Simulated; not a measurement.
# The substitutional impurity K_Al in Al2O3 (R-3c) at charge +1, part 2 of 2

How does the lattice of Al2O3 (R-3c) respond to K_Al at charge +1, and which states lie at the filling edge? The model is a cell of 80 host atoms with 1 Al taken out and 1 K put in.

Plane-wave PAW DFT, PBEsol; relaxation and single points of a defect supercell at fixed charge in a uniform background.

So far: The structure; Geometry, PBEsol.

## Step 3: Single point

Level of this step: plane-wave PAW DFT, PBEsol; single point of a charged defect supercell on the structure relaxed with PBEsol; PAW set soft_1.

The relaxed structure is kept and the sampling changed to a 2×2×2 shifted mesh. This run also reports how far each state near the gap is spread, and the spin density at the nuclei.

The sampling is now a 2×2×2 shifted mesh.

Contents of qp1_M1.point/input.yaml:

```yaml
crystal:
  checkpoint: "../qp1_M1.relax.run"
  host: checkpoint
total_charge: 1
basis:
  ecutwfc: 420
  xc_grid: 2
hamiltonian:
  xc: pbesol
  pseudopotentials: { kind: paw, paw: { folder: soft_1 }, xc_functional: pbe }
kpoints:
  mp_grid: { grid: [2, 2, 2], shift: [0.5, 0.5, 0.5] }
magnetization:
  spin_polarized: true
  initial_magnetization: 1
  spin_locking: { lock_magnetization: hard }
scf:
  occupations: { method: fermi_dirac, width: 0.01 }
  max_iter: 60
output:
  forces: true
  eigenvalues: true
  charged_corrections:
    epsilon: [3.29, 3.29, 3.26]
    static_epsilon: [9.66, 9.66, 11.75]
    defect_position: [0.426023, 0.426023, 0.426023]
  eigenstates: { localisation: true }
  populations: true
  efg: {}
checkpoint:
  read: "../qp1_M1.relax.run"
  write: "../qp1_M1.point.run"
  compress: false
  write_wavefunctions: false
  write_every: 100000
```

Launch:

```bash
dft run input.yaml --threads 4 --pin off --max-ram 7536MiB --backend cpu --events-out ev --progress --plain --runs-dir out
```

Numbers of over 12 decimals in the logs are rounded to 6 here.

The log of the run:

```text
[...]
crystal.checkpoint: the structure is that of <dir>, a `relax` run, at its step 10: its result, under pbesol at a charge of 1 e; 80 atoms read, 0 with a starting moment; crystal.structure_sha256 for this input is
[...]
Crystal: 80 atoms, lattice volume = 684.717 Å³
Basis set: ecut = 420 eV, 13355 PW (Γ), exchange–correlation on 144×144×144 points (8 copies of the dense FFT grid, shifted against one another)
Bands: 275, of which v1, the nominal top of the filled ones, is band 195 counted from 1 (194 counted from 0)
Symmetry: 1 space group operations
[...]
k-points: 4 of 8 (time reversal used)
[...]
Starting moments: Σ|m| = 1 μB on 80 of 80 sites; this step starts from the density that it was given
[...]
SCF iter  13: F=-44819.576613 eV  HF=-44819.576613 eV  |F-HF|=1.09e-9  |Δ(HF+E_count)|=   8.24e-9  Δρ=7.48e-7 (↑4.78e-7 ↓7.48e-7)  dr2=3.50e-9  dr2_m=1.23e-9  M=1.000 μB ∫|m|=2.787 μB  ethr=2.57e-11  ⟨swp⟩=2.0  Hψ=4492  notcnv=0
SCF 1 converged in 13 iterations: F = -44819.576613 eV  dr2 = 3.50e-9
[...]
SCF converged after 13 iterations
Stability checked in part: among states of this total moment the steps that led to this state did not find it unstable. No probe was made; neither looks for a lower state of another moment (fixed_total_moment; see scf.lower_state_search)
Magnetization: 1.0000 μB (195.0000 up, 194.0000 down)
Absolute magnetization: 2.7922 μB (∫|ρ↑−ρ↓|, with the PAW one-centre terms)
[...]
Per-site moments (μB) at R_I (Å): [(-0.000388676, 0.782908), (0.028681, 0.892100), (-3.084612774362324e-5, 0.765925), [... 77 left out ...]
Free energy (F): -44819.576613 eV
[...]
Internal energy: -44819.576609 eV  (E = F + TS)
E sigma→0 (E₀):  -44819.576611 eV
Entropy (-TS):   -0.000003 eV (-0.000 meV/atom)
Fermi energy:    7.838881 (↑ 7.879970, ↓ 7.837125) eV
[...]
--- Forces (eV/Å), atoms counted from 1 ---
  atom   1  Al    -0.02433312     0.02935550     0.08618660
  atom   2  K      0.06663557     0.12834601    -0.11298053
  [... 15 atoms left out ...]
  atom  18  O     -0.07540526    -0.03628642    -0.04580443
  [... 1 atom left out ...]
  atom  20  O     -0.05747911     0.02134889     0.02736627
  [... 4 atoms left out ...]
  atom  25  O     -0.01683649    -0.00158315    -0.02677400
  atom  26  O      0.01194143     0.02695899     0.02387603
  [... 20 atoms left out ...]
  atom  47  O      0.04913136    -0.03506177    -0.02804232
  [... 1 atom left out ...]
  atom  49  O     -0.01779886    -0.08004790     0.01588994
  [... 3 atoms left out ...]
  atom  53  Al     0.05694253    -0.04776652    -0.02537235
  [... 9 atoms left out ...]
  atom  63  Al     0.03943635     0.01942943    -0.10399755
  [... 17 atoms left out ...]
  max |Σ_I F_I| component: 2.93e-5 eV/Å
--- PAW observables at the nuclei: V_zz in 10²¹ V/m², potentials from the cell's mean, atoms counted from 1 ---
  atom   1  Al V_zz =    +0.389038   η = 0.1096   by run symmetry: allowed
            electrostatic potential = -1231.964199 V   contact ρ = 10081.418041 e/Å³   contact ρ_s (e/Å³): all electrons -0.020798, valence -0.021205
  atom   2  K  V_zz =    +1.335768   η = 0.8985   by run symmetry: allowed
[...]
atom  18  O  V_zz =    +2.685870   η = 0.6773   by run symmetry: allowed
[...]
atom  20  O  V_zz =    +8.622929   η = 0.4089   by run symmetry: allowed
[...]
atom  25  O  V_zz =    +2.552672   η = 0.6400   by run symmetry: allowed
[...]
atom  26  O  V_zz =    +7.937792   η = 0.4556   by run symmetry: allowed
[...]
atom  47  O  V_zz =    +2.789626   η = 0.8347   by run symmetry: allowed
[...]
atom  49  O  V_zz =    +8.102488   η = 0.4449   by run symmetry: allowed
[...]
atom  53  Al V_zz =    +0.901528   η = 0.3743   by run symmetry: allowed
[...]
atom  63  Al V_zz =    +0.883275   η = 0.3789   by run symmetry: allowed
[...]
F Makov-Payne    = n/a  (the rows are of the electrons' constant alone; dft place-levels tells what screens the charge)
[...]
--- Band table (eV; the first three rows and the last of 8) ---
[...]
[... further k-points left out ...]
--- Löwdin populations: 80 sites ---
  site symbol       q [e]    m [muB]
     0     Al      1.7622    -0.0026
     1      K      7.9909     0.0239
  [... 15 atoms left out ...]
    17      O      6.7664     0.1164
  [... 1 atom left out ...]
    19      O      6.6286    -0.4404
  [... 4 atoms left out ...]
    24      O      6.7615     0.1358
    25      O      6.6384     0.4420
  [... 20 atoms left out ...]
    46      O      6.7703    -0.0913
  [... 1 atom left out ...]
    48      O      6.6348     0.4477
  [... 3 atoms left out ...]
    52     Al      1.7460    -0.0105
  [... 9 atoms left out ...]
    62     Al      1.7459    -0.0062
  [... 17 atoms left out ...]
  spilling = 0.007842 (of n_electrons = 389.000000)
```

Wall time 3.2 min (4 threads of Arm Neoverse V1, shared host); peak memory 4 GiB; 12 min of CPU time.

Under PBEsol at a 2×2×2 shifted mesh the largest force component on this structure is 0.13 eV/Å, so it isn't at rest in these settings.

From eigenstates.tsv, first k-point; energies on the run's zero. The participation number counts the atoms that a state is spread over, of 80; bands count from 0.

| spin | band | energy (eV) | occupation | participation | largest share on | share |
| --- | --- | --- | --- | --- | --- | --- |
| down | 188 | 7.357 | 1.00 | 35.7 | O67 | 0.07 |
| down | 189 | 7.428 | 1.00 | 33.9 | O10 | 0.08 |
| down | 190 | 7.463 | 1.00 | 34.1 | O6 | 0.07 |
| down | 191 | 7.637 | 1.00 | 16.5 | O47 | 0.19 |
| down | 192 | 7.684 | 1.00 | 11.8 | O25 | 0.20 |
| down | 193 | 7.728 | 1.00 | 8.7 | O18 | 0.30 |
| down | 194 | 7.986 | 0.00 | 12.1 | O26 | 0.17 |
| down | 195 | 8.241 | 0.00 | 7.2 | O49 | 0.23 |
| down | 196 | 14.054 | 0.00 | 77.2 | O57 | 0.02 |
| down | 197 | 15.514 | 0.00 | 77.4 | O16 | 0.02 |
| down | 198 | 16.442 | 0.00 | 61.6 | K2 | 0.03 |
| up | 189 | 7.345 | 1.00 | 39.3 | O58 | 0.06 |
| up | 190 | 7.405 | 1.00 | 32.8 | O6 | 0.08 |
| up | 191 | 7.485 | 1.00 | 37.4 | O9 | 0.07 |
| up | 192 | 7.599 | 1.00 | 12.0 | O25 | 0.23 |
| up | 193 | 7.646 | 1.00 | 15.1 | O18 | 0.19 |
| up | 194 | 7.723 | 1.00 | 7.5 | O47 | 0.34 |
| up | 195 | 8.121 | 0.00 | 4.8 | O20 | 0.38 |
| up | 196 | 14.043 | 0.00 | 77.2 | O57 | 0.02 |
| up | 197 | 15.503 | 0.00 | 77.4 | O16 | 0.02 |
| up | 198 | 16.436 | 0.00 | 61.5 | K2 | 0.03 |
| up | 199 | 16.559 | 0.00 | 44.1 | K2 | 0.06 |

Under PBEsol at the first k-point of a 2×2×2 shifted mesh, the highest filled state is spin down, spread over 9 of 80 atoms, and the lowest empty one, 0.26 eV above it, is spin down, spread over 12 of 80 atoms.

Valence electrons by atom (Löwdin), nearest atoms first, with the excess over far atoms of the same element, which can also hold differences between inequivalent host sites (the log counts sites from 0):

| atom | distance from the centre (Å) | electrons | excess |
| --- | --- | --- | --- |
| K2 | 0.46 | 7.991 | - |
| O47 | 2.10 | 6.770 | 0.004 |
| O25 | 2.10 | 6.761 | -0.005 |
| O18 | 2.11 | 6.766 | 0.000 |
| O26 | 2.29 | 6.638 | -0.128 |
| O49 | 2.30 | 6.635 | -0.132 |
| O20 | 2.32 | 6.629 | -0.138 |
| Al1 | 2.55 | 1.762 | 0.028 |

The largest moments in the atoms' spheres: O49 0.37, O20 -0.36, O26 0.36, O80 0.20, O79 0.18, O76 -0.18 μB.

From the caveats of place-levels on the PBEsol run of this state at a 2×2×2 shifted mesh, each cut to its opening words:

- charge +1 (1 μB): it parts from the run at its places by a charge that spreads by about 2.1 Å along one vector (1.4 Å or more is wide), by its potential at epsilon [3.29, 3.29, [...]
- charge +1 (1 μB): its alignment with the host at atomic sites is doubtful: the mean over the far sites moves by -0.0701 eV from their farther parts to their nearer, more than [...]
- charge +1 (1 μB): the far atoms show a dipole or second moment of the defect's charge, for which the correction takes or leaves out 0.3 eV: further moments aren't read, and the [...]
- charge +1 (1 μB): its displacements don't fall off away from the defect: farther atoms stand 0.02 Å off the host's places

## Step 4: What came out

```yaml
charge: +1
total_moment: 1.00 μB, locked in the input
energy_gained_in_the_first_finished_relaxation_of_this_state_as_set_up: 7.13 eV, from the randomly displaced start
largest_displacement_from_the_ideal_sites: 0.49 Å
neighbours_of_k2: O 2.16, O 2.17, O 2.18, O 2.43, O 2.43, O 2.45 Å
correction_by_place_levels_image_charge_and_alignment_pbesol: 0.23 eV
move_of_k2_off_its_site: 0.46 Å
highest_filled_state_at_the_first_k_point: spin down, spread over 9 of 80 atoms
lowest_empty_state_at_the_first_k_point: 0.26 eV above it, spin down, spread over 12 of 80 atoms
largest_moment_in_an_atom_s_sphere: 0.37 μB on O49; 2 others come within a tenth of that
```

At charge +1 the cell relaxes by 7.13 eV from its start (a figure that depends in part on that start) in its first finished relaxation; after the last one (PBEsol) atoms stand up to 0.49 Å from the ideal sites; at the first k-point the highest filled state is spread over 9 of 80 atoms and the lowest empty one lies 0.26 eV above it. place-levels (PBEsol) holds charge +1 at 3 μB (lowest) and 1 μB (0.00 eV over the lowest), and puts (+1/0) at 0.21 eV above the valence top, with a gap of 6.04 eV. The energy fell by 7.126 eV from the randomly displaced start; against the sites as typed, O20 ends farthest off, by 0.49 Å, once the mean shift is taken out. Limits: PBEsol makes the gap too small and tends to spread out bound carriers; force components of up to 0.13 eV/Å remain in a run at the final settings.

[Logs are printed without paths, hosts, clocks, repeated set-up lines and the standing remarks that a program may print on its own settings, such as how far it seeks lower states.]

[Hosts, paths, dates, database ids (printed as entryN), source tags and the programs' standing remarks are cut or masked in the printed files.]

[A defect's name tells the site on which it was built; relaxed atoms can leave that site.]

[For some hosts the program warned that the k-mesh of the response run may be too coarse for force constants and the static dielectric constant; such warnings are not shown here.]
